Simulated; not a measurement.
# CaI2 (P-3m1): the host for defect calculations, part 3 of 4

Before any defect goes in: CaI2 (P-3m1) at rest, and how it screens a charge.

Plane-wave PAW DFT, PBEsol; relaxation of the host's cell and atoms; PAW set soft_1 (the session's first sound run).

So far. Step 3 (Dielectric tensors of the host): The principal values of the electronic dielectric tensor are 3.49, 3.92 and 3.92. The principal values of the static dielectric tensor are 4.08, 6.75 and 6.75.

**5. Defect free supercell relaxed from displaced atoms**

This step: plane-wave PAW DFT, PBEsol; relaxation of the defect-free supercell from random displacements, a test of the host's stability; PAW set soft_1.

The input, pristine.rattled/input.yaml:

```yaml
crystal:
  lattice:
    - [13.27952915, 8.46e-08, 0.0]
    - [-6.6397646483, 11.5004095519, 0.0]
    - [0.0, 0.0, 14.2885843401]
  atoms:
    - { symbol: Ca, position: [0.0, 0.0, 0.0] }
    - { symbol: I, position: [0.1111111111, 0.2222222222, 0.1235599352] }
    - { symbol: I, position: [0.2222222222, 0.1111111111, 0.3764400648] }
    - { symbol: Ca, position: [0.0, 0.0, 0.5] }
    - { symbol: I, position: [0.1111111111, 0.2222222222, 0.6235599352] }
    - { symbol: I, position: [0.2222222222, 0.1111111111, 0.8764400648] }
    - { symbol: Ca, position: [0.0, 0.3333333333, 0.0] }
    - { symbol: I, position: [0.1111111111, 0.5555555556, 0.1235599352] }
    - { symbol: I, position: [0.2222222222, 0.4444444444, 0.3764400648] }
    - { symbol: Ca, position: [0.0, 0.3333333333, 0.5] }
    - { symbol: I, position: [0.1111111111, 0.5555555556, 0.6235599352] }
    - { symbol: I, position: [0.2222222222, 0.4444444444, 0.8764400648] }
    - { symbol: Ca, position: [0.0, 0.6666666667, 0.0] }
    - { symbol: I, position: [0.1111111111, 0.8888888889, 0.1235599352] }
    - { symbol: I, position: [0.2222222222, 0.7777777778, 0.3764400648] }
    - { symbol: Ca, position: [0.0, 0.6666666667, 0.5] }
    - { symbol: I, position: [0.1111111111, 0.8888888889, 0.6235599352] }
    - { symbol: I, position: [0.2222222222, 0.7777777778, 0.8764400648] }
    - { symbol: Ca, position: [0.3333333333, 0.0, 0.0] }
    - { symbol: I, position: [0.4444444444, 0.2222222222, 0.1235599352] }
    - { symbol: I, position: [0.5555555556, 0.1111111111, 0.3764400648] }
    - { symbol: Ca, position: [0.3333333333, 0.0, 0.5] }
    - { symbol: I, position: [0.4444444444, 0.2222222222, 0.6235599352] }
    - { symbol: I, position: [0.5555555556, 0.1111111111, 0.8764400648] }
    - { symbol: Ca, position: [0.3333333333, 0.3333333333, 0.0] }
    - { symbol: I, position: [0.4444444444, 0.5555555556, 0.1235599352] }
    - { symbol: I, position: [0.5555555556, 0.4444444444, 0.3764400648] }
    - { symbol: Ca, position: [0.3333333333, 0.3333333333, 0.5] }
    - { symbol: I, position: [0.4444444444, 0.5555555556, 0.6235599352] }
    - { symbol: I, position: [0.5555555556, 0.4444444444, 0.8764400648] }
    - { symbol: Ca, position: [0.3333333333, 0.6666666667, 0.0] }
    - { symbol: I, position: [0.4444444444, 0.8888888889, 0.1235599352] }
    - { symbol: I, position: [0.5555555556, 0.7777777778, 0.3764400648] }
    - { symbol: Ca, position: [0.3333333333, 0.6666666667, 0.5] }
    - { symbol: I, position: [0.4444444444, 0.8888888889, 0.6235599352] }
    - { symbol: I, position: [0.5555555556, 0.7777777778, 0.8764400648] }
    - { symbol: Ca, position: [0.6666666667, 0.0, 0.0] }
    - { symbol: I, position: [0.7777777778, 0.2222222222, 0.1235599352] }
    - { symbol: I, position: [0.8888888889, 0.1111111111, 0.3764400648] }
    - { symbol: Ca, position: [0.6666666667, 0.0, 0.5] }
    - { symbol: I, position: [0.7777777778, 0.2222222222, 0.6235599352] }
    - { symbol: I, position: [0.8888888889, 0.1111111111, 0.8764400648] }
    - { symbol: Ca, position: [0.6666666667, 0.3333333333, 0.0] }
    - { symbol: I, position: [0.7777777778, 0.5555555556, 0.1235599352] }
    - { symbol: I, position: [0.8888888889, 0.4444444444, 0.3764400648] }
    - { symbol: Ca, position: [0.6666666667, 0.3333333333, 0.5] }
    - { symbol: I, position: [0.7777777778, 0.5555555556, 0.6235599352] }
    - { symbol: I, position: [0.8888888889, 0.4444444444, 0.8764400648] }
    - { symbol: Ca, position: [0.6666666667, 0.6666666667, 0.0] }
    - { symbol: I, position: [0.7777777778, 0.8888888889, 0.1235599352] }
    - { symbol: I, position: [0.8888888889, 0.7777777778, 0.3764400648] }
    - { symbol: Ca, position: [0.6666666667, 0.6666666667, 0.5] }
    - { symbol: I, position: [0.7777777778, 0.8888888889, 0.6235599352] }
    - { symbol: I, position: [0.8888888889, 0.7777777778, 0.8764400648] }
basis:
  ecutwfc: 420
  xc_grid: 2
hamiltonian:
  xc: pbesol
  pseudopotentials: { kind: paw, paw: { folder: soft_1 }, xc_functional: pbe }
kpoints:
  mp_grid: { grid: [1, 1, 1] }
scf:
  occupations: { method: fermi_dirac, width: 0.01 }
  max_iter: 100
  lower_state_search: "off"
output:
  forces: true
relax:
  f_tol: 0.015
  max_steps: 120
  random_displacement: { amplitude: 0.06, seed: 406 }
checkpoint:
  write: "../pristine.rattled.run"
  compress: false
  write_wavefunctions: false
  write_every: 100000
```

On the command line:

```console
dft run input.yaml --threads 6 --pin off --max-ram 65945MiB --backend cuda --events-out ev --progress --plain --runs-dir out
```

Numbers of over 12 decimals in the logs are rounded to 6 here.

What it wrote:

```text
[...]
GPU FFT provider: cuFFT
GPU libraries: cuBLAS 13.8.2, cuFFT 12.4.0, cuSOLVER 12.3.4
Crystal: 54 atoms, lattice volume = 2182.153 Å³
Basis set: ecut = 420 eV, 42707 PW (Γ), exchange–correlation on 180×180×192 points (8 copies of the dense FFT grid, shifted against one another)
Bands: 476, of which v1, the nominal top of the filled ones, is band 396 counted from 1 (395 counted from 0)
Symmetry: 1 space group operations
k-points: 1
[...]
GPU buffer pool allocated for 777600 grid points (all kernels)
[...]
SCF iter   1: F=—  HF=-300024.813176 eV  |F-HF|=—  |Δ(HF+E_count)|=         —  Δρ=7.81e-2  dr2=4.90e2  ethr=3.10e-3  ⟨swp⟩=11.0  Hψ=2581  notcnv=0
[...]
SCF iter  10: F=-299939.938289 eV  HF=-299939.938288 eV  |F-HF|=5.71e-7  |Δ(HF+E_count)|=   1.03e-5  Δρ=4.65e-6  dr2=5.30e-7  ethr=4.92e-10  ⟨swp⟩=2.0  Hψ=1651  notcnv=0
SCF 1 converged in 10 iterations: F = -299939.938289 eV  dr2 = 5.30e-7
[...]
relax step   1: F+E_penalty+E_count = -299939.93828880 eV  Δ(F+E_penalty+E_count) = +0.000e0 eV  max|allowed force component| = 3.794e-1 eV/Å  Δτ_max = 0.0000 Å  (10 SCF iters, dr2 threshold 5.63e-6 eV, accepted)
[...]
relax step   2: F+E_penalty+E_count = -299940.21203808 eV  Δ(F+E_penalty+E_count) = -2.737e-1 eV  max|allowed force component| = 1.050e-1 eV/Å  Δτ_max = 0.1009 Å  (6 SCF iters, dr2 threshold 9.00e-6 eV, accepted)
relax step   3: F+E_penalty+E_count = -299940.24113752 eV  Δ(F+E_penalty+E_count) = -2.910e-2 eV  max|allowed force component| = 5.404e-3 eV/Å  Δτ_max = 0.0497 Å  (6 SCF iters, dr2 threshold 6.89e-7 eV, accepted)
[...]
SCF iter   3: F=-299940.241138 eV  HF=-299940.241138 eV  |F-HF|=1.02e-8  |Δ(HF+E_count)|=   1.17e-7  Δρ=3.62e-7  dr2=7.70e-9  ethr=1.04e-11  ⟨swp⟩=2.0  Hψ=1428  notcnv=0
SCF 4 converged in 3 iterations: F = -299940.241138 eV  dr2 = 7.70e-9
relax step   4: F+E_penalty+E_count = -299940.24113758 eV  Δ(F+E_penalty+E_count) = -5.518e-8 eV  max|allowed force component| = 5.420e-3 eV/Å  Δτ_max = 0.0000 Å  (3 SCF iters, accepted)
[...]
SCF converged after 3 iterations
Free energy (F): -299940.241138 eV
[...]
Internal energy: -299940.241138 eV  (E = F + TS)
E sigma→0 (E₀):  -299940.241138 eV
Fermi energy:    5.894746 eV
[...]
--- Forces (eV/Å), atoms counted from 1 ---
  atom   1  Ca     0.00127492     0.00098032    -0.00032364
  atom   2  I     -0.00096239     0.00138980    -0.00220713
  atom   3  I      0.00090851     0.00139146     0.00144309
  atom   4  Ca     0.00039821     0.00074995     0.00110714
  atom   5  I     -0.00043363     0.00089238    -0.00062624
  atom   6  I      0.00131153     0.00037336     0.00023050
  atom   7  Ca    -0.00222026     0.00122537    -0.00154653
  atom   8  I      0.00039313     0.00027529     0.00028830
  atom   9  I      0.00039566     0.00167314     0.00140537
  atom  10  Ca     0.00117851     0.00139779    -0.00319146
  atom  11  I      0.00044321    -0.00067153    -0.00067637
  atom  12  I      0.00021980    -0.00057927     0.00450963
  atom  13  Ca    -0.00078970    -0.00372448    -0.00057043
  atom  14  I      0.00128674    -0.00054321    -0.00175723
  atom  15  I      0.00035301     0.00069301     0.00110040
  atom  16  Ca     0.00254352    -0.00029803     0.00247857
  atom  17  I      0.00040312     0.00223950    -0.00029034
  atom  18  I      0.00039415    -0.00120338     0.00146689
  atom  19  Ca    -0.00025158     0.00093502    -0.00541935
  atom  20  I     -0.00044896    -0.00040243    -0.00054865
  atom  21  I     -0.00034911    -0.00140265     0.00279004
  atom  22  Ca     0.00039028    -0.00036623    -0.00125665
  atom  23  I     -0.00059056    -0.00059395    -0.00002900
  atom  24  I     -0.00090913     0.00101910    -0.00036935
  atom  25  Ca     0.00028561    -0.00021394     0.00113057
  atom  26  I      0.00017932     0.00072745     0.00026535
  atom  27  I     -0.00086671    -0.00045141    -0.00048669
  atom  28  Ca    -0.00005708    -0.00094936     0.00228061
  atom  29  I     -0.00171780    -0.00154635    -0.00148404
  atom  30  I      0.00072291    -0.00261880     0.00112827
  atom  31  Ca     0.00030948     0.00112457     0.00340204
  atom  32  I     -0.00051865     0.00095747    -0.00024351
  atom  33  I     -0.00010245    -0.00119780     0.00181318
  atom  34  Ca     0.00034725     0.00105376     0.00300791
  atom  35  I      0.00097402     0.00089557    -0.00192551
  atom  36  I     -0.00135757     0.00066443     0.00153791
  atom  37  Ca    -0.00048344     0.00285746    -0.00105108
  atom  38  I      0.00025093    -0.00083408     0.00163685
  atom  39  I      0.00035668    -0.00152882     0.00179058
  atom  40  Ca     0.00141424    -0.00380660     0.00138208
  atom  41  I      0.00026847     0.00118284    -0.00464468
  atom  42  I     -0.00035126     0.00121126     0.00052113
  atom  43  Ca     0.00072570     0.00042208    -0.00062591
  atom  44  I     -0.00210491    -0.00061616    -0.00041516
  atom  45  I     -0.00024188    -0.00026221     0.00153472
  atom  46  Ca    -0.00293257    -0.00066978    -0.00250636
  atom  47  I     -0.00005996     0.00049612    -0.00310171
  atom  48  I     -0.00150002    -0.00071408     0.00041806
  atom  49  Ca     0.00045086    -0.00127464    -0.00331310
  atom  50  I      0.00096493     0.00075683    -0.00443309
  atom  51  I      0.00118913    -0.00047869     0.00383885
  atom  52  Ca    -0.00265030     0.00082499     0.00100442
  atom  53  I      0.00023469     0.00036333    -0.00197687
  atom  54  I      0.00135037    -0.00181641     0.00151886
  max |Σ_I F_I| component: 1.90e-5 eV/Å
--- Band table (eV) ---
[...]
--- Relaxed structure (4 steps of the walk, 4 accepted, 0 SCFs on fresh bases) ---
  F+E_penalty+E_count = -299940.24113758 eV   max|allowed force component| = 5.420e-3 eV/Å
  atoms:
    - { symbol: Ca, position: [-0.000553, -6.230977631042392e-5, 0.000412] }
    - { symbol: I, position: [0.110906, 0.222372, 0.123288] }
    - { symbol: I, position: [0.221586, 0.111080, 0.376577] }
    - { symbol: Ca, position: [-0.000705, 9.562304905830572e-6, 0.499685] }
    - { symbol: I, position: [0.110674, 0.222063, 0.623131] }
    - { symbol: I, position: [0.221607, 0.110749, 0.877090] }
    - { symbol: Ca, position: [-0.000306, 0.333252, -7.31400249181712e-5] }
    - { symbol: I, position: [0.110889, 0.555625, 0.122902] }
    - { symbol: I, position: [0.221247, 0.444154, 0.376698] }
    - { symbol: Ca, position: [-0.000658, 0.333319, 0.500440] }
    - { symbol: I, position: [0.110650, 0.555983, 0.622995] }
    - { symbol: I, position: [0.221680, 0.444232, 0.876323] }
    - { symbol: Ca, position: [-0.000213, 0.666936, -6.557898519094699e-5] }
    - { symbol: I, position: [0.110546, 0.888803, 0.123587] }
    - { symbol: I, position: [0.221639, 0.777917, 0.376470] }
    - { symbol: Ca, position: [-0.000708, 0.666731, 0.499522] }
    - { symbol: I, position: [0.110271, 0.888749, 0.622885] }
    - { symbol: I, position: [0.221952, 0.778287, 0.876728] }
    - { symbol: Ca, position: [0.332933, 1.6682421390558736e-5, 0.000617] }
    - { symbol: I, position: [0.444250, 0.222623, 0.123253] }
    - { symbol: I, position: [0.555071, 0.111458, 0.376781] }
    - { symbol: Ca, position: [0.332689, 4.172818809097207e-5, 0.499901] }
    - { symbol: I, position: [0.443750, 0.222250, 0.623151] }
    - { symbol: I, position: [0.554970, 0.110869, 0.877113] }
    - { symbol: Ca, position: [0.332915, 0.333328, -0.000270] }
    - { symbol: I, position: [0.443642, 0.555418, 0.123045] }
    - { symbol: I, position: [0.555245, 0.444439, 0.376809] }
    - { symbol: Ca, position: [0.332809, 0.333402, 0.499725] }
    - { symbol: I, position: [0.443938, 0.555717, 0.622880] }
    - { symbol: I, position: [0.555395, 0.444839, 0.876833] }
    - { symbol: Ca, position: [0.332856, 0.666552, -0.000606] }
    - { symbol: I, position: [0.443854, 0.888338, 0.123265] }
    - { symbol: I, position: [0.555140, 0.778029, 0.376576] }
    - { symbol: Ca, position: [0.332711, 0.666656, 0.499523] }
    - { symbol: I, position: [0.443666, 0.888738, 0.622998] }
    - { symbol: I, position: [0.555505, 0.777773, 0.876778] }
    - { symbol: Ca, position: [0.666169, -0.000219, 0.000241] }
    - { symbol: I, position: [0.777448, 0.222311, 0.123088] }
    - { symbol: I, position: [0.888299, 0.111485, 0.376777] }
    - { symbol: Ca, position: [0.666030, 0.000206, 0.499917] }
    - { symbol: I, position: [0.777069, 0.222061, 0.623634] }
    - { symbol: I, position: [0.888361, 0.110821, 0.876981] }
    - { symbol: Ca, position: [0.666368, 0.333435, -0.000108] }
    - { symbol: I, position: [0.777677, 0.555561, 0.123270] }
    - { symbol: I, position: [0.888226, 0.444173, 0.376847] }
    - { symbol: Ca, position: [0.666270, 0.333431, 0.500349] }
    - { symbol: I, position: [0.777418, 0.555888, 0.623203] }
    - { symbol: I, position: [0.888717, 0.444604, 0.876784] }
    - { symbol: Ca, position: [0.666317, 0.666737, 0.000487] }
    - { symbol: I, position: [0.777251, 0.888882, 0.123757] }
    - { symbol: I, position: [0.888191, 0.777881, 0.376319] }
    - { symbol: Ca, position: [0.666208, 0.666782, 0.499778] }
    - { symbol: I, position: [0.777185, 0.888976, 0.623014] }
    - { symbol: I, position: [0.888355, 0.777972, 0.877017] }
```

Run time: 4.8 s. Hardware: 1 × NVIDIA H100 80GB HBM3 with 6 threads of AMD EPYC 7R13 (Zen 3), shared host; peak memory 1.4 GiB.

The steps of the relaxation:

| step | energy less that of the first step (eV) | largest force component (eV/Å) |
| --- | --- | --- |
| 1 | 0.0000 | 0.3794 |
| 2 | -0.2737 | 0.1050 |
| 3 | -0.3028 | 0.0054 |
| 4 | -0.3028 | 0.0054 |

The atoms that moved most (Å, from the sites as typed, ahead of the random displacement, the mean shift of all atoms taken out):

| atom | dx | dy | dz | length |
| --- | --- | --- | --- | --- |
| I6 | 0.001 | -0.005 | 0.010 | 0.011 |
| I24 | 0.001 | -0.003 | 0.010 | 0.011 |
| I17 | -0.003 | -0.002 | -0.009 | 0.010 |
| I8 | 0.003 | 0.000 | -0.009 | 0.010 |
| I29 | -0.001 | 0.002 | -0.009 | 0.009 |
| Ca19 | 0.001 | 0.000 | 0.009 | 0.009 |
| I11 | -0.002 | 0.005 | -0.008 | 0.009 |
| I42 | 0.002 | -0.004 | 0.008 | 0.009 |

The relaxation ends 5.6 meV an atom lower than the displaced start, with a largest force component of 0.0054 eV/Å.

**6. Host on a dense mesh**

This step: plane-wave PAW DFT, PBEsol; single point of the defect-free host, a test of the k-point sampling; PAW set soft_1.

System of this step: CaI2 (P-3m1). The structure is trigonal, space group P-3m1 (No. 164). Conventional cell: a = 4.427 Å, b = 4.427 Å, c = 7.144 Å, α = 90.00°, β = 90.00°, γ = 120.00°. Nearest to Ca lie 6 I at 3.11 Å. I has 3 Ca at 3.11 Å nearest. Farther neighbours and most contacts between anions are not listed.

The input, dense/input.yaml:

```yaml
crystal:
  lattice:
    - [4.4265097167, 2.82e-08, 0.0]
    - [-2.2132548828, 3.8334698506, 0.0]
    - [0.0, 0.0, 7.1442921701]
  atoms:
    - { symbol: Ca, position: [0.0, 0.0, 0.0] }
    - { symbol: I, position: [0.3333333333, 0.6666666667, 0.2471198704] }
    - { symbol: I, position: [0.6666666667, 0.3333333333, 0.7528801296] }
basis:
  ecutwfc: 420
  xc_grid: 2
hamiltonian:
  xc: pbesol
  pseudopotentials: { kind: paw, paw: { folder: soft_1 }, xc_functional: pbe }
kpoints:
  mp_grid: { grid: [7, 7, 4] }
scf:
  occupations: { method: fermi_dirac, width: 0.01 }
  max_iter: 100
  lower_state_search: "off"
checkpoint:
  write: "../dense.run"
  compress: false
  write_wavefunctions: false
  write_every: 100000
```

On the command line:

```console
dft run input.yaml --threads 6 --pin off --max-ram 65945MiB --backend cpu --events-out ev --progress --plain --runs-dir out
```

What it wrote:

```text
[...]
Crystal: 3 atoms, lattice volume = 121.231 Å³
Basis set: ecut = 420 eV, 2345 PW (Γ), exchange–correlation on 60×60×96 points (8 copies of the dense FFT grid, shifted against one another)
Bands: 26, of which v1, the nominal top of the filled ones, is band 22 counted from 1 (21 counted from 0)
Symmetry: 12 space group operations
[...]
k-points: 28 of 196
[...]
SCF iter   1: F=—  HF=-16668.161320 eV  |F-HF|=—  |Δ(HF+E_count)|=         —  Δρ=7.76e-2  dr2=2.70e1  ethr=3.10e-3  ⟨swp⟩=10.6  Hψ=4429  notcnv=0
[...]
SCF iter  10: F=-16663.391189 eV  HF=-16663.391189 eV  |F-HF|=2.26e-8  |Δ(HF+E_count)|=   6.09e-7  Δρ=5.35e-6  dr2=3.25e-8  ethr=2.27e-10  ⟨swp⟩=3.0  Hψ=1552  notcnv=0
SCF 1 converged in 10 iterations: F = -16663.391189 eV  dr2 = 3.25e-8
[...]
SCF converged after 10 iterations
Free energy (F): -16663.391189 eV
[...]
Internal energy: -16663.391189 eV  (E = F + TS)
E sigma→0 (E₀):  -16663.391189 eV
Fermi energy:    5.806580 eV
[...]
```

Run time: 0.97 s. Hardware: 6 threads; peak memory 0.48 GiB.

**7. Defect free supercell at the zone centre**

The supercell is run at the zone centre, to see how far that sampling misses the dense mesh.

System of this step: CaI2 (P-3m1). The cell holds 54 atoms: 18 Ca and 36 I. Its edges and angles: a = 13.280 Å, b = 13.280 Å, c = 14.289 Å, α = 90.0°, β = 90.0°, γ = 120.0°.

pristine.sampling_gamma/input.yaml, as its differences from pristine.rattled/input.yaml of step 5:

```diff
@@ -72,10 +72,4 @@
   lower_state_search: "off"
-output:
-  forces: true
-relax:
-  f_tol: 0.015
-  max_steps: 120
-  random_displacement: { amplitude: 0.06, seed: 406 }
 checkpoint:
-  write: "../pristine.rattled.run"
+  write: "../pristine.sampling_gamma.run"
   compress: false
```

On the command line:

```console
dft run input.yaml --threads 6 --pin off --max-ram 65945MiB --backend cuda --events-out ev --progress --plain --runs-dir out
```

What it wrote:

```text
[...]
GPU FFT provider: cuFFT
GPU libraries: cuBLAS 13.8.2, cuFFT 12.4.0, cuSOLVER 12.3.4
Crystal: 54 atoms, lattice volume = 2182.153 Å³
Basis set: ecut = 420 eV, 42707 PW (Γ), exchange–correlation on 180×180×192 points (8 copies of the dense FFT grid, shifted against one another)
Bands: 450, of which v1, the nominal top of the filled ones, is band 396 counted from 1 (395 counted from 0)
Symmetry: 216 space group operations
[...]
k-points: 1
[...]
GPU buffer pool allocated for 777600 grid points (all kernels)
[...]
SCF iter   1: F=—  HF=-300025.033601 eV  |F-HF|=—  |Δ(HF+E_count)|=         —  Δρ=7.78e-2  dr2=4.87e2  ethr=3.10e-3  ⟨swp⟩=16.0  Hψ=2626  notcnv=0
[...]
SCF iter  11: F=-299940.239538 eV  HF=-299940.239538 eV  |F-HF|=3.61e-8  |Δ(HF+E_count)|=   7.26e-7  Δρ=1.84e-6  dr2=7.16e-8  ethr=1.26e-11  ⟨swp⟩=17.0  Hψ=3016  notcnv=0
SCF 1 converged in 11 iterations: F = -299940.239538 eV  dr2 = 7.16e-8
[...]
SCF converged after 11 iterations
Free energy (F): -299940.239538 eV
[...]
Internal energy: -299940.239538 eV  (E = F + TS)
E sigma→0 (E₀):  -299940.239538 eV
Fermi energy:    5.894830 eV
[...]
```

Elapsed: 2.7 s, on 1 × NVIDIA H100 80GB HBM3 with 6 threads; peak memory 1.2 GiB.

(Part 3 of 4 ends here.)

[Logs are printed without paths, hosts, clocks, repeated set-up lines and the standing remarks that a program may print on its own settings, such as how far it seeks lower states.]

[Hosts, paths, dates, database ids (printed as entryN), source tags and the programs' standing remarks are cut or masked in the printed files.]

[Runs of the host that timed out are not shown.]

[For some hosts the program warned that the k-mesh of the response run may be too coarse for force constants and the static dielectric constant; such warnings are not always shown.]
